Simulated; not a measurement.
# Lattice dynamics of SiC (Moissanite 3C, F-43m)

Wanted: phonon frequencies of SiC (Moissanite 3C, F-43m) and what follows from them.

Calculated with an electronic-structure code; DFT PBE, scalar-relativistic, plane waves, PAW.

**Measured values to reproduce.**

For SiC, 3C polytype (zincblende) (single crystals from silicon oxide and carbon black reaction at 2800 K, annealed in air), “On melting of silicon carbide under pressure” (2012, arxiv:1210.3244) quotes earlier work: lattice constant a (a of cubic 3C-SiC starting crystals) 4.357 Å [Starting-material characterisation; no method, uncertainty or temperature given].

“Infrared properties of SiC particles” (1999, arxiv:astro-ph/9903031) quotes from earlier work for SiC, 3C (beta, cubic zinc blende) (literature average; scatter up to 0.2): ε∞ (high-frequency dielectric constant) 6.49 [average of published experimental values; polytype label garbled in the row, 3C inferred …].

For SiC, beta-SiC (3C, zinc blende) (near-stoichiometric polycrystalline SiC fibers (Hi-S, SA, Sylramic; C/Si below 1.1), cross sections, 300 K), “Non-Destructive Mechanical Characterization of Sic Fibers by Raman Spectroscopy” (2007, arxiv:cond-mat/0701342) gives, by micro-Raman backscattering, 514.5 nm: Raman mode (TO at Gamma (degenerate TO1/TO2), approximate peak position) about 796 cm⁻¹ [polymer-derived SiC fibers with excess carbon and stacking disorder; satellite line near …].

“Optical properties of silicon carbide for astrophysical applications I. New laboratory infrared reflectance spectra and optical constants” (2008, arxiv:0803.1210) reports for SiC, 3C (zinc blende), by FTIR reflectance, classical dispersion analysis (high-purity CVD 3C-SiC wafer, 292 K): infrared mode (TO at Gamma) about 797.5 cm⁻¹ [TO position from reflectance band and dispersion fit; imperfect surface polish].

Most raw output is cut from this account.

**1. Starting point**

The structure is cubic, space group F-43m (No. 216). The conventional cell has a = 4.358 Å, b = 4.358 Å, c = 4.358 Å, α = 90.00°, β = 90.00°, γ = 90.00°. Nearest to Si lie 4 C at 1.89 Å. Nearest to C lie 4 Si at 1.89 Å. Farther neighbours are not listed.

**2. Relaxation**

The cell and atoms are relaxed, since residual forces and stress would shift the frequencies.

input.yaml

```yaml
crystal:
  lattice:
    - [0.0, 2.179, 2.179]
    - [2.179, 0.0, 2.179]
    - [2.179, 2.179, 0.0]
  atoms:
    - { symbol: Si, position: [0.0, 0.0, 0.0] }
    - { symbol: C, position: [0.25, 0.25, 0.25] }
kpoints:
  mp_grid: { grid: [10, 10, 10] }
hamiltonian:
  xc: pbe
scf:
  occupations: { method: gaussian, width: 0.02 }
output:
  forces: true
  stress: true
  eigenvalues: true
relax:
  adjacent_minimum: "off"
  f_tol: 0.005
  max_steps: 80
  cell: { stress_tol: 0.05 }
```

The run is started by

```
> dft run input.yaml --threads 4 --pin off --max-ram 7168MiB --backend cpu --events-out ev --progress --plain --runs-dir out
```

Elapsed: 3.6 s, on 4 threads of Arm Neoverse N1, shared host; peak memory 0.29 GiB.

Relaxation path:

```
step  energy less that of the first step (eV)  largest force component (eV/Å)  pressure (GPa)  volume (Å³)
   1                                   0.0000                          0.0000            3.27        20.69
   2                                  -0.0021                          0.0000            1.52        20.85
   3                                  -0.0026                          0.0000            0.03        21.00
  4*                                  -0.0032                          0.0000            0.08        21.00
   5                                  -0.0031                          0.0000            0.00        21.00
  6*                                  -0.0032                          0.0000            0.00        21.00
```

Relaxation steps marked * repeat the geometry before them on a plane-wave basis chosen anew for their cell, so energy and pressure can jump there.

The run keeps the 24 symmetry operations that it works with, so distortions that break them were not tested.

```
conventional cell, symmetrised  before  after  change
                         a (Å)   4.358  4.380  +0.5 %
                         b (Å)   4.358  4.380  +0.5 %
                         c (Å)   4.358  4.380  +0.5 %
              volume (Å³/atom)   10.35  10.50  +1.5 %
```

Final coordinates:

```
Si C
1.0
     0.00000    2.18987    2.18987
     2.18987    0.00000    2.18987
     2.18987    2.18987    0.00000
Si C
1 1
Direct
  0.00000 0.00000 0.00000
  0.25000 0.25000 0.25000
```

This step gave:

```
pressure           : 0.002223 GPa
gap on the k-mesh  : 1.373 eV
volume per atom    : 10.50 Å³
direct gap on mesh : 4.530 eV
```

In this step the volume went from 10.35 to 10.50 Å³/atom.

**3. Relaxing to small forces for the phonons**

Phonons need a cell at rest on their own settings, so the relaxation is repeated with tight tolerances on forces and stress, using the mesh and the filling of the phonon run that follows.

input.yaml, the sections that differ from step 2:

```yaml
crystal:
  lattice:
    - [0.0, 2.18986759, 2.18986759]
    - [2.18986759, 0.0, 2.18986759]
    - [2.18986759, 2.18986759, 0.0]
  atoms:
    - { symbol: Si, position: [0.0, 0.0, 0.0] }
    - { symbol: C, position: [0.25, 0.25, 0.25] }
scf:
  occupations: { method: fixed }
relax:
  adjacent_minimum: "off"
  f_tol: 0.001
  max_steps: 60
  cell: { stress_tol: 0.01 }
# kpoints, hamiltonian, output: as in step 2
```

Wall time 1.9 s (4 threads); peak memory 0.28 GiB; 5.1 s of CPU time.

Little changed from the start: no atom moved by 0.005 Å and no cell edge by 0.1 %.

This step gave:

```
pressure : 0.002228 GPa
```

The forces vanish by symmetry and the pressure is 0.002 GPa, within the tolerances set. The cell now holds 10.50 Å³/atom.

**4. Zone-centre response**

The zone centre is the only wavevector solved here; it holds the modes that light can see, as far as symmetry allows. The response to a homogeneous field gives the Born charges and the dielectric tensor.

input.yaml, the sections that differ from step 3:

```yaml
output:
  eigenvalues: true
phonons:
  method: dfpt
  dielectric: true
  rigid_motions: translations
# crystal, kpoints, hamiltonian, scf: as in step 3
# relax: removed
```

Wall time 12 s (4 threads); peak memory 0.43 GiB.

This step gave:

```yaml
sum_rule_residual_before_enforcement: 2.18e-4 eV/Å²
miss_of_the_charge_sum_rule: 9.26e-4 e
estimated_error_of_the_dielectric_tensor: 0.01995
estimated_error_of_the_born_charges: 0.009533 e
point_group: -43m
highest_optical_mode_at_the_zone_centre_no_lo_to_term: 774.8 cm⁻¹
lowest_optical_zone_centre_mode: 774.8 cm⁻¹
mean_high_frequency_dielectric_constant: 7.002
largest_born_charge_third_of_the_trace: 2.702 e
mean_static_dielectric_constant: 10.39
top_of_the_zone_centre_spectrum_with_the_field: 943.8 cm⁻¹
```

Without the LO-TO term. Patterns of degenerate modes are one choice out of their space. The modes at Γ (shares of kinetic energy by element, %):

```
mode  frequency (cm⁻¹)  symmetry  Si %  C %
   1               0.0  acoustic    70   30
   2               0.0  acoustic    70   30
   3               0.0  acoustic    70   30
   4             774.8        T2    30   70
   5             774.8        T2    30   70
   6             774.8        T2    30   70
```

Displacements in mode 6 (774.8 cm⁻¹), the largest set to 1:
```
Si1  0.00 -0.43  0.00
C2   0.00  1.00  0.00
```

Optical modes at the zone centre, without and with the macroscopic field of the longitudinal modes; each column is sorted by frequency, so a row need not hold one and the same mode. Modes with and without the field, by row:

```
rank among optical modes  no field (cm⁻¹)  q along (1, 0, 0) (cm⁻¹)
                       1            774.8                     774.8
                       2            774.8                     774.8
                       3            774.8                     943.8
```

Born charge (rows field, columns displacement) (e), principal values of the symmetric part by kind of site:

```
atom  atoms with these values    low  middle   high   mean
 Si1                        1   2.70    2.70   2.70   2.70
  C2                        1  -2.70   -2.70  -2.70  -2.70
```

In full for Si1:

```
2.70 0.00 0.00
0.00 2.70 0.00
0.00 0.00 2.70
```

High-frequency dielectric tensor:

```
7.00 0.00 0.00
0.00 7.00 0.00
0.00 0.00 7.00
```

Static dielectric tensor (ions relaxed, fixed cell):

```
10.39  0.00  0.00
 0.00 10.39  0.00
 0.00  0.00 10.39
```

Transverse modes. Infrared lines, with heights relative to the strongest:

```
position (cm⁻¹)  label  relative intensity
            775     T2                 100
```

Before it was imposed, the acoustic sum rule was missed by 2.2e-4 eV/Å² and the charge sum rule by 9.3e-4 e. Small misses are needed for a sound result but don't prove that mesh and cutoff are converged. The lowest optical mode is real, 775 cm⁻¹.

**5. Summary of results**

```yaml
space_group_after_relaxation_within_0p01_a: F-43m
volume_per_atom: 10.5 Å³
gap_on_the_k_mesh: 1.37 eV
highest_optical_mode_at_the_zone_centre_no_lo_to_term: 775 cm⁻¹
top_of_the_zone_centre_spectrum_with_the_field: 944 cm⁻¹
lowest_optical_zone_centre_mode: 775 cm⁻¹
mean_high_frequency_dielectric_constant: 7.00
mean_static_dielectric_constant: 10.4
largest_born_charge_third_of_the_trace: 2.70 e
imaginary_modes_at_gamma_the_only_wavevector_solved: none
```

**Reading.** The structure is stable against zone-centre distortions, since no mode there is imaginary; other wavevectors were not solved, so zone-boundary instabilities are untested. Without the field, the optical modes at Γ form one degenerate level at 775 cm⁻¹. No dispersion was computed. The highest mode in this list at Γ, 774.8 cm⁻¹, is mostly motion of C (70 % of the kinetic energy). With the macroscopic field of the longitudinal modes the top of the zone-centre spectrum lies at 944 cm⁻¹, against 775 cm⁻¹ without it. Lattice motion raises the mean dielectric constant from 7.002 to 10.39. The strongest infrared line is at 775 cm⁻¹. These are harmonic frequencies at zero temperature: anharmonic shifts, linewidths and thermal expansion are left out.

Calculation against experiment:

```
                                    quantity  measured        PBE, PAW
                      lattice constant a (Å)     4.357  4.380 (+0.5 %)
                     ε∞ (mean of the tensor)      6.49   7.00 (+7.9 %)
Raman mode, TO at Gamma (degenerate … (cm⁻¹)       796    775 (-2.7 %)
           infrared mode, TO at Gamma (cm⁻¹)     797.5    775 (-2.8 %)
```

Measured values from arxiv:1210.3244 (2012), arxiv:astro-ph/9903031 (1999), arxiv:cond-mat/0701342 (2007) and arxiv:0803.1210 (2008).

How well it matches: The lattice constant a is off by +0.5 %: good agreement. The ε∞ is off by +7.9 %: fair agreement. The Raman mode is off by -2.7 %: good agreement. The infrared mode is off by -2.8 %: good agreement. The grades are ours: good and fair within 0.7 and 1.5 % for the lattice constant a, 7 and 18 % for the ε∞, 3 and 7 % for the Raman mode and 3 and 7 % for the infrared mode. For lattice constants, Raman mode and infrared mode the calculation has a static lattice, without zero-point motion or thermal expansion (measured at up to 300 K). As a rule both would widen the computed cell, so the excess over experiment is if anything larger than shown.

[Logs are printed without paths, hosts, clocks, repeated set-up lines and the standing remarks that a program may print on its own settings, such as how far it seeks lower states.]

[Hosts, paths, dates, database ids (printed as entryN), source tags and the programs' standing remarks are cut or masked in the printed files.]
